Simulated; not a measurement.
## BeTe: B_T against temperature, fitted and tested on a withheld row

The database entry behind the starting cell differs from later determinations by our own check (an axis about 1.5 % short against later determinations), so it need not match the best structure at ambient conditions.

System: BeTe, 1 Be and 1 Te in the cell, space group F-43m. Cell as run: a = 4.042, b = 4.042, c = 4.042 Å, angles 60.0, 60.0, 60.0°, 2 atoms. From the study “Quasi-harmonic thermodynamics of BeTe (F-43m)”.

Method: DFT RPBE, scalar-relativistic, plane waves, PAW. Settings shared by all rows: cutoff 487.2 eV, 8×8×8 k-mesh, fixed occupations, 4×4×4 q-mesh. The program's warnings: phonon interpolation lacks quadrupole term and thermal expansion settings.

Quasi-harmonic; a, b, c are the run's own cell vectors.

Computed values, one withheld:

| temperature (K) | B_T (GPa) |
| --- | --- |
| 0 | 51.50 |
| 50 | 51.47 |
| 100 | 51.35 |
| 150 | 51.12 |
| 200 | 50.81 |
| 250 | 50.46 |
| 298.15 | 50.11 |
| 300 | 50.09 |
| 350 | ? |
| 400 | 49.32 |
| 450 | 48.92 |
| 500 | 48.51 |
| 550 | 48.10 |
| 600 | 47.69 |
| 650 | 47.27 |
| 700 | 46.85 |
| 750 | 46.43 |
| 800 | 46.00 |

What B_T should the row at temperature = 350 K hold? Fit a suitable law to the other rows.

**Law.** Once most modes are excited, both the growth of the volume and the vibrations' own part of the curvature go almost in proportion to T, so B_T is close to a straight line. Only rows from 300 K up are used. In symbols, B_T = c0 + c1 τ, τ = T/100 K, with B_T in GPa.

**Fit.** Least squares on 10 rows: the means are 5.7 for τ and 47.918 for the value; the sums about the means are Sxx = 23.1 and Sxy = -18.966. So c1 = Sxy/Sxx = -0.82104 and c0 = 47.918 − c1 × 5.7 = 52.5979.

| temperature (K) | τ | computed | fit | computed − fit |
| --- | --- | --- | --- | --- |
| 300 | 3 | 50.09 | 50.135 | -0.045 |
| 400 | 4 | 49.32 | 49.314 | 0.006 |
| 450 | 4.5 | 48.92 | 48.903 | 0.017 |
| 500 | 5 | 48.51 | 48.493 | 0.017 |
| 550 | 5.5 | 48.10 | 48.082 | 0.018 |
| 600 | 6 | 47.69 | 47.672 | 0.018 |
| 650 | 6.5 | 47.27 | 47.261 | 0.009 |
| 700 | 7 | 46.85 | 46.851 | -0.001 |
| 750 | 7.5 | 46.43 | 46.440 | -0.010 |
| 800 | 8 | 46.00 | 46.030 | -0.030 |

The modulus falls by 0.821 GPa for each 100 K, 1.6 % of its value at 300 K.

**Prediction.** At temperature = 350 K, τ = 3.5, so the law predicts 49.724 GPa. The computed value is 49.71 GPa, 0.014 below the prediction (under 0.1 % of it). The row lies between fitted rows, so this is an interpolation. The miss is smaller than the rms residual of the fit, 0.021.

Cost of the run (DFPT phonons and thermal expansion, RPBE, BeTe, 2 atoms, k-mesh 8×8×8, cutoff 487.2 eV, q-mesh 4×4×4): 5.9 min of wall time on 4 threads of Intel Xeon Platinum 8488C (Sapphire Rapids), shared host.

[Hosts, paths, dates, database ids (printed as entryN), source tags and the programs' standing remarks are cut or masked in the printed files.]

[A step with changed settings may run another functional than the one named; its input shows which.]

[Pressures of single members of a volume series are the stress at the run's cutoff; with an incomplete basis they can lie off −dE/dV of the same runs, and they are not shown converged.]
